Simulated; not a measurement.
## Do the potentials matter for GW? Zn3SbN3 (Cm) at Γ

Aim: G0W0 levels of Zn3SbN3 (Cm) at Γ with PAW set soft_1, hard PAW, norm-conserving and all-electron data.

Main program and level: unnamed code; G0W0 on PBE, plane waves, several kinds of atomic data.

## 1. Starting point

It takes space group Cm (No. 8, monoclinic). The conventional cell has a = 6.788 Å, b = 6.566 Å, c = 5.577 Å, α = 90.00°, β = 125.21°, γ = 90.00°. Nearest to Zn lie 3 N at 1.95 to 1.96 Å. Zn has 3 N at 1.97 to 2.00 Å nearest. Nearest to Sb lie 3 N at 2.04 to 2.06 Å. N has 3 Zn at 1.96 to 2.00 Å and 1 Sb at 2.06 Å nearest. N has 3 Zn at 1.95 to 1.97 Å and 1 Sb at 2.04 Å nearest. Farther neighbours and most contacts between anions are not listed.

The cell and positions are those that the Materials Project relaxed with its own functionals (PBE, PBE+U or r2SCAN), kept fixed. Spin-orbit coupling is left out unless a step names it.

## 2. PAW set soft_1 data

G0W0 replaces the xc potential by the self-energy, built once from these orbitals. Only a window of levels is corrected, while the sums run over the empty bands that the input names. This step takes PAW set soft_1 files.

This step: G0W0 on PBE, plane waves, PAW; PAW set soft_1.

Input file input.yaml:

```yaml
crystal:
  lattice:
    - [3.3938895471, -3.283248115, 0.0]
    - [3.3938895471, 3.283248115, 0.0]
    - [-3.2155964401, 0.0, 4.5561292986]
  atoms:
    - { symbol: Zn, position: [0.64265811, 0.64265811, 0.11808447] }
    - { symbol: Zn, position: [0.75601403, 0.31486041, 0.51982585] }
    - { symbol: Zn, position: [0.31486041, 0.75601403, 0.51982585] }
    - { symbol: Sb, position: [0.06050886, 0.06050886, 0.00241463] }
    - { symbol: "N", position: [0.41103526, 0.94206134, 0.29988336] }
    - { symbol: "N", position: [0.94206134, 0.41103526, 0.29988336] }
    - { symbol: "N", position: [0.698722, 0.698722, 0.81219049] }
kpoints:
  mp_grid: { grid: [2, 2, 2] }
hamiltonian:
  xc: pbe
  pseudopotentials: { kind: paw, paw: { folder: soft_1 } }
scf:
  occupations: { method: fixed }
gw:
  n_empty_bands: 423
  ecut_chi: 150.0
  qp_bands: [v6, c3]
  qp_kpoints: [[0, 0, 0]]
  screening: { model: contour_deformation }
```

Launch:

```bash
$ dft run input.yaml --threads 2 --pin off --max-ram 92160MiB --backend cuda --events-out ev --progress --plain --runs-dir out --devices 1 --max-vram 13GiB
```

Numbers of over 12 decimals in the logs are rounded to 6 here.

The log of the run:

```text
GPUs: using 1 of 1 available (devices: 1).
Engine: dft, x86_64-unknown-linux-gnu
Pseudopotentials: kind: paw
Pseudopotential: Zn, paw, valence charge 12, recommended cutoff 420 eV (normal), soft_1/Zn.paw
Pseudopotential: Sb, paw, valence charge 15, recommended cutoff 420 eV (normal), soft_1/Sb.paw
Pseudopotential: N, paw, valence charge 5, recommended cutoff 420 eV (normal), soft_1/N.paw
Functional definition: PBE
  parameter kappa = 0.804
  parameter beta = 0.066725
  exchange = pbe_x(kappa = kappa, mu = beta*pi^2/3)
  correlation = pbe_c(beta = beta)
device memory: the entry about to start is reckoned to put 1.2 GiB on a device that reports 56.3 GiB free (of which the cap on the GPU budget leaves the run 13.0 GiB)
GPU FFT provider: cuFFT
GPU libraries: cuBLAS 13.8.2, cuFFT 12.4.0, cuSOLVER 12.3.4
Crystal: 7 atoms, lattice volume = 101.538 Å³
Basis set: ecut = 420 eV, 1987 PW (Γ)
Bands: 40, of which v1, the nominal top of the filled ones, is band 33 counted from 1 (32 counted from 0)
Symmetry: 2 space group operations
Space group: Cm (ITA 8), of the structure as read, at distance tolerance 4.7e-5 Å
k-points: 6 of 8
Non-local potential: Zn, projectors of the file, l = 0: 2, l = 1: 2, l = 2: 3, l = 3: 1
Non-local potential: Sb, projectors of the file, l = 0: 2, l = 1: 2, l = 2: 2, l = 3: 1
Non-local potential: N, projectors of the file, l = 0: 2, l = 1: 2, l = 2: 1
PAW form: soft (Blöchl's): semilocal exchange-correlation on the pseudo side does not see the compensation charge
PAW one-centre angular grid: Zn, 590 points (default); XC on 64 Gauss nodes
PAW one-centre angular grid: Sb, 590 points (default); XC on 64 Gauss nodes
PAW one-centre angular grid: N, 110 points (default); XC on 64 Gauss nodes
Initial density: superposition of atomic densities (chi_scale 0.1, normalization cell, long waves kept (reshape's long-wave potential 0.03 eV rms))
Initial wavefunctions: pseudopotential atomic-orbital guess
GPU buffer pool allocated for 40960 grid points (all kernels)
GPU transforms: local potential and band sums: pruned to the plane-wave sphere, on 32×32×40
Functional: x = pbe(κ = 0.804, μ = 0.219515), c = pbe(β = 0.066725)
SCF iter   1: F=—  HF=-17594.656364 eV  |F-HF|=—  |Δ(HF+E_count)|=         —  Δρ=7.65e-2  dr2=7.34e0  ethr=3.10e-3  ⟨swp⟩=4.8  Hψ=937  notcnv=0  defer=28
preconditioner: auto → Resta (q_TF=auto, 2.539 Å⁻¹)  ε∞=5.2  [insulator: Δε(μ)=2.370 eV  Ē_g=14.531 eV  n_scr=30 (ndim 8)  ℏωp=29.9 eV  f_vac=0.006  ε∞_Penn≈5.2]
SCF iter   2: F=—  HF=-17592.917613 eV  |F-HF|=—  |Δ(HF+E_count)|=    1.74e0  Δρ=2.88e-2  dr2=5.24e-1  ethr=3.10e-3  ⟨swp⟩=3.0  Hψ=492  notcnv=0  defer=30
SCF iter   3: F=—  HF=-17592.824249 eV  |F-HF|=—  |Δ(HF+E_count)|=   9.34e-2  Δρ=1.54e-2  dr2=1.90e-1  ethr=7.94e-4  ⟨swp⟩=3.0  Hψ=406  notcnv=0  defer=30
SCF iter   4: F=—  HF=-17592.819091 eV  |F-HF|=—  |Δ(HF+E_count)|=   5.16e-3  Δρ=9.12e-3  dr2=4.56e-2  ethr=2.88e-4  ⟨swp⟩=2.0  Hψ=382  notcnv=0  defer=30
SCF iter   5: F=—  HF=-17592.807275 eV  |F-HF|=—  |Δ(HF+E_count)|=   1.18e-2  Δρ=2.03e-3  dr2=3.30e-3  ethr=6.91e-5  ⟨swp⟩=2.0  Hψ=444  notcnv=0  defer=30
SCF iter   6: F=—  HF=-17592.808808 eV  |F-HF|=—  |Δ(HF+E_count)|=   1.53e-3  Δρ=4.19e-4  dr2=1.95e-4  ethr=5.00e-6  ⟨swp⟩=2.2  Hψ=402  notcnv=0  defer=30
SCF iter   7: F=—  HF=-17592.808991 eV  |F-HF|=—  |Δ(HF+E_count)|=   1.83e-4  Δρ=3.24e-4  dr2=1.10e-4  ethr=2.95e-7  ⟨swp⟩=2.0  Hψ=431  notcnv=0  defer=30
SCF iter   8: F=—  HF=-17592.809000 eV  |F-HF|=—  |Δ(HF+E_count)|=   9.32e-6  Δρ=1.86e-4  dr2=3.70e-5  ethr=1.66e-7  ⟨swp⟩=2.0  Hψ=393  notcnv=0  defer=17
SCF iter   9: F=—  HF=-17592.808999 eV  |F-HF|=—  |Δ(HF+E_count)|=   1.79e-6  Δρ=4.78e-5  dr2=2.23e-6  ethr=5.61e-8  ⟨swp⟩=2.0  Hψ=373  notcnv=0  defer=14
SCF iter  10: F=—  HF=-17592.809000 eV  |F-HF|=—  |Δ(HF+E_count)|=   1.07e-6  Δρ=3.36e-5  dr2=8.16e-7  ethr=3.37e-9  ⟨swp⟩=2.0  Hψ=424  notcnv=0  defer=14
SCF iter  11: F=—  HF=-17592.809000 eV  |F-HF|=—  |Δ(HF+E_count)|=   1.17e-7  Δρ=1.56e-5  dr2=2.13e-7  ethr=1.24e-9  ⟨swp⟩=2.0  Hψ=374  notcnv=0  defer=14
SCF iter  12: F=-17592.809000 eV  HF=-17592.809000 eV  |F-HF|=9.09e-9  |Δ(HF+E_count)|=   4.87e-8  Δρ=4.74e-6  dr2=2.40e-8  ethr=1.52e-10  ⟨swp⟩=10.2  Hψ=1038  notcnv=0
SCF 1 converged in 12 iterations: F = -17592.809000 eV  dr2 = 2.40e-8
[...]
device memory: the entry about to start is reckoned to put 1.5 GiB on a device that reports 55.7 GiB free (of which the cap on the GPU budget leaves the run 13.0 GiB)
NSCF: frozen V_eff on 6 k-points
[...]
device memory: the entry about to start is reckoned to put 3.1 GiB on a device that reports 55.5 GiB free (of which the cap on the GPU budget leaves the run 13.0 GiB)
NSCF: frozen V_eff on 6 k-points
G₀W₀ screening: q 1/6
[... further progress lines ...]
device memory: the entry about to start is reckoned to put 0.6 GiB on a device that reports 53.1 GiB free (of which the cap on the GPU budget leaves the run 13.0 GiB)
NSCF: frozen V_eff on 1 k-points
device memory: the entry about to start is reckoned to put 0.6 GiB on a device that reports 52.9 GiB free (of which the cap on the GPU budget leaves the run 13.0 GiB)
NSCF: frozen V_eff on 1 k-points
device memory: the entry about to start is reckoned to put 0.6 GiB on a device that reports 52.7 GiB free (of which the cap on the GPU budget leaves the run 13.0 GiB)
NSCF: frozen V_eff on 1 k-points
device memory: the entry about to start is reckoned to put 0.6 GiB on a device that reports 52.7 GiB free (of which the cap on the GPU budget leaves the run 13.0 GiB)
NSCF: frozen V_eff on 1 k-points
SCF converged after 12 iterations
Free energy (F): -17592.809000 eV
Harris-Foulkes:  -17592.809000 eV  (|F-HF|=9.09e-9)
Internal energy: -17592.809000 eV  (E = F + TS)
E sigma→0 (E₀):  -17592.809000 eV
Fermi energy:    8.493291 eV
--- Per-component energies (eV) ---
  E_band       = -45.510490
  E_kinetic    = 987.462945
  E_local      = -8043.586344  (includes V_loc(G=0)·N_el)
  E_nonlocal   = 2958.379250
  E_hartree    = 3098.971749
  E_xc         = -510.344812
  E_vxc        = -467.191120  (∫ρ·V_xc dr)
  E_paw        = -10621.665044  (= ΣΔE_a)
  E_vpaw       = -1678.516333  (= ΣTr[D̂ρ^β])
  E_aug_tail   = 0.002014  (compensation charges beyond the density's cutoff)
  E_ewald      = -5462.028759
  E_smearing   = -0.000000  (= −TS)
  E_closure    = 0.000000  (closes the sum)
  Σ components = -17592.809000   (vs F -17592.809000, Δ=0.00e0)
--- Band table (eV; the first three rows and the last of 6) ---
  k-point 0: bands = [... 29 lower, 5.9422, 7.2893, 7.6508, 7.9862, 10.8691, 11.8028, 12.5903, 12.9906, ... 3 higher]
  k-point 1: bands = [... 29 lower, 6.9982, 7.1997, 7.4025, 8.2946, 10.3817, 11.2162, 11.4830, 13.4587, ... 3 higher]
  k-point 2: bands = [... 29 lower, 6.4092, 7.2018, 7.2719, 8.4933, 10.6520, 11.8020, 12.2551, 14.2246, ... 3 higher]
  k-point 5: bands = [... 29 lower, 7.2795, 7.4120, 7.9843, 8.4082, 11.7620, 12.5671, 13.1741, 13.3198, ... 3 higher]
--- G₀W₀: contour deformation, 7 samples at zero and on the imaginary axis and 1 off it, 8 q-points, 423 empty bands' worth ---
  eigenvalues of the whole cell's RPA ε∞ on this k-mesh (on a slab, of 1 + 4πα/V) = 6.4867, 7.4945, 8.1177; static W/v taken at q = 0 is 0.135681
    ik  band        ε_KS         Σx   Σc(E_QP)       V_xc       Z   E_QP_lin       E_QP  E_QP is
     0    28      5.2236   -24.9476     4.3443   -19.8523  0.7031     4.4628     4.4726  root
     0    29      5.3083   -26.4950     4.7495   -20.9849  0.6949     4.5310     4.5477  root
     0    30      5.9422   -22.1401     4.0682   -17.4673  0.6930     5.3205     5.3376  root
     0    31      7.2893   -23.0028     3.4410   -18.8914  0.7309     6.6067     6.6190  root
     0    32      7.6508   -25.4298     3.8827   -20.8871  0.7272     6.9802     6.9908  root
     0    33      7.9862   -25.5293     3.6908   -21.1728  0.7340     7.3108     7.3205  root
     0    34     10.8691   -10.5186    -3.8441   -14.5223  0.7743    11.0292    11.0288  root
     0    35     11.8028   -13.0918    -3.6071   -16.9468  0.7603    12.0518    12.0507  root
     0    36     12.5903   -10.5566    -4.3644   -15.2686  0.7495    12.9412    12.9379  root
```

The job ended after 11 s (1 × NVIDIA H100 80GB HBM3 (shared by 6 runs) with 2 threads of AMD EPYC 7R13 (Zen 3), shared host; peak memory 1.2 GiB).

This step gave:

```yaml
bands_summed: 456
rpa_eps_infinity_on_this_mesh_eigenvalues: 6.487, 7.494, 8.118
plane_waves_in_the_screening_matrix: 427
q_points_in_the_mesh: 8
least_direct_g0w0_gap_on_the_computed_points: 3.708 eV
```

## 3. Hard PAW data

This step: G0W0 on PBE, plane waves, PAW.

input.yaml, as its differences from that of step 2:

```diff
@@ -17,3 +17,3 @@
   xc: pbe
-  pseudopotentials: { kind: paw, paw: { folder: soft_1 } }
+  pseudopotentials: { kind: paw, source: dft }
 scf:
```

The log of the run:

```text
GPUs: using 1 of 1 available (devices: 1).
[...]
GPU FFT provider: cuFFT
GPU libraries: cuBLAS 13.8.2, cuFFT 12.4.0, cuSOLVER 12.3.4
Crystal: 7 atoms, lattice volume = 101.538 Å³
Basis set: ecut = 870 eV, 5915 PW (Γ)
Bands: 58, of which v1, the nominal top of the filled ones, is band 48 counted from 1 (47 counted from 0)
[... 1 set-up line left out ...]
[...]
k-points: 6 of 8
[...]
GPU buffer pool allocated for 124416 grid points (all kernels)
[...]
SCF iter   1: F=—  HF=-32861.288389 eV  |F-HF|=—  |Δ(HF+E_count)|=         —  Δρ=8.69e-2  dr2=8.51e0  ethr=3.10e-3  ⟨swp⟩=4.8  Hψ=1074  notcnv=0  defer=47
[...]
SCF iter  12: F=-32859.098391 eV  HF=-32859.098391 eV  |F-HF|=1.56e-8  |Δ(HF+E_count)|=   4.80e-8  Δρ=7.32e-6  dr2=2.83e-8  ethr=1.04e-10  ⟨swp⟩=10.7  Hψ=1399  notcnv=0
SCF 1 converged in 12 iterations: F = -32859.098391 eV  dr2 = 2.83e-8
[...]
NSCF: frozen V_eff on 6 k-points
[...]
G₀W₀ screening: q 1/6
[... further progress lines ...]
[...]
SCF converged after 12 iterations
Free energy (F): -32859.098391 eV
[...]
Internal energy: -32859.098391 eV  (E = F + TS)
E sigma→0 (E₀):  -32859.098391 eV
Fermi energy:    10.228936 eV
[...]
--- Band table (eV; the first three rows and the last of 6) ---
  k-point 0: bands = [... 44 lower, 7.6823, 9.0286, 9.3874, 9.7224, 12.6108, 13.5450, 14.3353, 14.7330, ... 6 higher]
  k-point 1: bands = [... 44 lower, 8.7369, 8.9371, 9.1404, 10.0300, 12.1306, 12.9588, 13.2237, 15.2035, ... 6 higher]
  k-point 2: bands = [... 44 lower, 8.1474, 8.9397, 9.0106, 10.2289, 12.3994, 13.5474, 13.9994, 15.9681, ... 6 higher]
  k-point 5: bands = [... 44 lower, 9.0166, 9.1515, 9.7205, 10.1446, 13.5097, 14.3119, 14.9206, 15.0715, ... 6 higher]
[...]
0    43      6.9637   -24.6704     4.2951   -19.6463  0.7048     6.2227     6.2348  root
     0    44      7.0488   -26.5257     4.7647   -21.0142  0.6970     6.2852     6.3021  root
     0    45      7.6823   -22.1441     4.0648   -17.4755  0.6947     7.0621     7.0785  root
     0    46      9.0286   -23.0258     3.4535   -18.9140  0.7320     8.3584     8.3703  root
     0    47      9.3874   -25.4364     3.8963   -20.8956  0.7283     8.7330     8.7430  root
     0    48      9.7224   -25.5352     3.7088   -21.1805  0.7350     9.0675     9.0766  root
     0    49     12.6108   -10.5042    -3.8430   -14.5116  0.7751    12.7756    12.7752  root
     0    50     13.5450   -13.0601    -3.6146   -16.9214  0.7613    13.7929    13.7918  root
     0    51     14.3353   -10.5294    -4.3730   -15.2427  0.7508    14.6786    14.6754  root
```

Elapsed: 17 s, on 1 × NVIDIA H100 80GB HBM3 (shared by 6 runs) with 2 threads; peak memory 1.5 GiB.

This step gave:

```yaml
bands_summed: 471
rpa_eps_infinity_on_this_mesh_eigenvalues: 6.478, 7.475, 8.094
plane_waves_in_the_screening_matrix: 427
q_points_in_the_mesh: 8
least_direct_g0w0_gap_on_the_computed_points: 3.699 eV
```

## 4. Norm-conserving data

This step: G0W0 on PBE, plane waves, norm-conserving pseudopotentials.

input.yaml, as its differences from that of step 3:

```diff
@@ -17,3 +17,3 @@
   xc: pbe
-  pseudopotentials: { kind: paw, source: dft }
+  pseudopotentials: { kind: nc }
 scf:
```

The log of the run:

```text
GPUs: using 1 of 1 available (devices: 1).
[...]
GPU FFT provider: cuFFT
GPU libraries: cuBLAS 13.8.2, cuFFT 12.4.0, cuSOLVER 12.3.4
Crystal: 7 atoms, lattice volume = 101.538 Å³
Basis set: ecut = 1240 eV, 10071 PW (Γ)
Bands: 54, of which v1, the nominal top of the filled ones, is band 45 counted from 1 (44 counted from 0)
[... 1 set-up line left out ...]
[...]
k-points: 6 of 8
[...]
0    43      9.1269   -23.0062     3.4520   -18.8964  0.7321     8.4573     8.4691  root
     0    44      9.4829   -25.3835     3.8904   -20.8507  0.7284     8.8307     8.8406  root
     0    45      9.8168   -25.4959     3.7065   -21.1458  0.7351     9.1644     9.1733  root
     0    46     12.7139   -10.4913    -3.8498   -14.5024  0.7753    12.8757    12.8752  root
     0    47     13.6539   -13.0168    -3.6236   -16.8926  0.7616    13.9073    13.9062  root
     0    48     14.4394   -10.5186    -4.3812   -15.2403  0.7511    14.7829    14.7798  root
[key lines of the parts left out:]
SCF converged after 10 iterations
Free energy (F): -20419.745358 eV
Fermi energy:    10.325437 eV
```

It took 17 s on 1 × NVIDIA H100 80GB HBM3 (shared by 6 runs) with 2 threads; peak memory 1.7 GiB.

Numbers from this step:

- bands summed: 468
- RPA ε∞ on this mesh (eigenvalues): 6.468, 7.440, 8.072
- plane waves in the screening matrix: 427
- least direct G0W0 gap on the computed points: 3.702 eV

## 5. All-electron data

This step: G0W0 on PBE, plane waves, all-electron datasets made for the crystal.

input.yaml, as its differences from that of step 4:

```diff
@@ -17,3 +17,3 @@
   xc: pbe
-  pseudopotentials: { kind: nc }
+  pseudopotentials: { kind: all_electron }
 scf:
```

The log of the run:

```text
GPUs: using 1 of 1 available (devices: 1).
[...]
GPU FFT provider: cuFFT
GPU libraries: cuBLAS 13.8.2, cuFFT 12.4.0, cuSOLVER 12.3.4
Crystal: 7 atoms, lattice volume = 101.538 Å³
Basis set: ecut = 2805 eV, 34301 PW (Γ), exchange–correlation on 180×180×200 points (8 copies of the dense FFT grid, shifted against one another)
Bands: 98, of which v1, the nominal top of the filled ones, is band 81 counted from 1 (80 counted from 0)
[...]
0    79     11.4902   -23.0211     3.4500   -18.9152  0.7320    10.8225    10.8343  root
     0    80     11.8485   -25.4264     3.8917   -20.8931  0.7283    11.1971    11.2070  root
     0    81     12.1836   -25.5244     3.7041   -21.1780  0.7351    11.5325    11.5414  root
     0    82     15.0738   -10.5024    -3.8468   -14.5145  0.7752    15.2394    15.2390  root
     0    83     16.0067   -13.0559    -3.6178   -16.9227  0.7614    16.2567    16.2556  root
     0    84     16.7977   -10.5271    -4.3778   -15.2446  0.7508    17.1405    17.1374  root
[key lines of the parts left out:]
SCF converged after 12 iterations
Free energy (F): -327456.801681 eV
Fermi energy:    12.689898 eV
```

It took 32 s on 1 × NVIDIA H100 80GB HBM3 (shared by 6 runs) with 2 threads; peak memory 4.1 GiB.

This step gave:

```yaml
bands_summed: 504
rpa_eps_infinity_on_this_mesh_eigenvalues: 6.476, 7.469, 8.088
plane_waves_in_the_screening_matrix: 427
least_direct_g0w0_gap_on_the_computed_points: 3.698 eV
```

## 6. The levels at Γ

PBE levels at Γ, in eV from the top filled level at Γ, which need not be the valence top:

| band | PAW set soft_1 | hard PAW | norm-conserving | all-electron |
| --- | --- | --- | --- | --- |
| v6 | -2.763 | -2.759 | -2.750 | -2.758 |
| v5 | -2.678 | -2.674 | -2.666 | -2.672 |
| v4 | -2.044 | -2.040 | -2.035 | -2.040 |
| v3 | -0.697 | -0.694 | -0.690 | -0.693 |
| v2 | -0.335 | -0.335 | -0.334 | -0.335 |
| v1 | 0.000 | 0.000 | 0.000 | 0.000 |
| c1 | 2.883 | 2.888 | 2.897 | 2.890 |
| c2 | 3.817 | 3.823 | 3.837 | 3.823 |
| c3 | 4.604 | 4.613 | 4.623 | 4.614 |

G0W0 levels at Γ, in eV from the top filled level at Γ, which need not be the valence top:

| band | PAW set soft_1 | hard PAW | norm-conserving | all-electron |
| --- | --- | --- | --- | --- |
| v6 | -2.848 | -2.842 | -2.824 | -2.840 |
| v5 | -2.773 | -2.774 | -2.770 | -2.777 |
| v4 | -1.983 | -1.998 | -1.999 | -2.002 |
| v3 | -0.702 | -0.706 | -0.704 | -0.707 |
| v2 | -0.330 | -0.334 | -0.333 | -0.334 |
| v1 | 0.000 | 0.000 | 0.000 | 0.000 |
| c1 | 3.708 | 3.699 | 3.702 | 3.698 |
| c2 | 4.730 | 4.715 | 4.733 | 4.714 |
| c3 | 5.617 | 5.599 | 5.607 | 5.596 |

Times are wall times on 1 × NVIDIA H100 80GB HBM3 (shared by 6 runs) with 2 threads of AMD EPYC 7R13 (Zen 3), shared host, good to a factor of about two.

| data | cutoff (eV) | plane waves | electrons | time | host memory (GiB) |
| --- | --- | --- | --- | --- | --- |
| PAW set soft_1 | 420 | 1987 | 66.0 | 11 s | 1.2 |
| hard PAW | 870 | 5915 | 96.0 | 17 s | 1.5 |
| norm-conserving | 1240 | 10071 | 90.0 | 17 s | 1.7 |
| all-electron | 2805 | 34301 | 162.0 | 32 s | 4.1 |

## 7. Summary of results

| Quantity | Value |
| --- | --- |
| PAW set soft_1 | direct gap at Γ 3.71 eV (start 2.88 eV) |
| hard PAW | direct gap at Γ 3.70 eV (start 2.89 eV) |
| norm-conserving | direct gap at Γ 3.70 eV (start 2.90 eV) |
| all-electron | direct gap at Γ 3.70 eV (start 2.89 eV) |
| settings | 2×2×2 mesh, 423 empty bands, screening to 150 eV |

Against the all-electron run, the direct G0W0 gap at Γ differs by +0.01 eV (PAW set soft_1), +0.001 eV (hard PAW) and +0.004 eV (norm-conserving), and the starting gap by −0.01, −0.002 and +0.01 eV. The largest difference in any level is +0.02 eV, for c3 on PAW set soft_1 data. All runs share mesh, empty bands and screening cutoff, which are modest; harder data converge more slowly in bands, so part of the differences is basis error. A d shell, filled or nearly so, lies near the gap. One-shot GW converges very slowly in bands there, not always from below, and on a semilocal start the gap tends to come out low; starts rich in exact exchange can overshoot instead. The many-body steps are scalar-relativistic: spin-orbit coupling is not in them.

[Paths, hosts, dates, memory and timing lines, banners, echoed tables and standing remarks are left out of the program output.]

[Logs are printed without paths, hosts, clocks, repeated set-up lines and the standing remarks that a program may print on its own settings, such as how far it seeks lower states.]

[Runs of the session that timed out or met a known fault of the program may be left out.]

[Cells called generated may have been cut or substituted from an entry of the Crystallography Open Database or the Materials Project.]

[Hosts, paths, dates, database ids (printed as entryN), source tags and the programs' standing remarks are cut or masked in the printed files.]
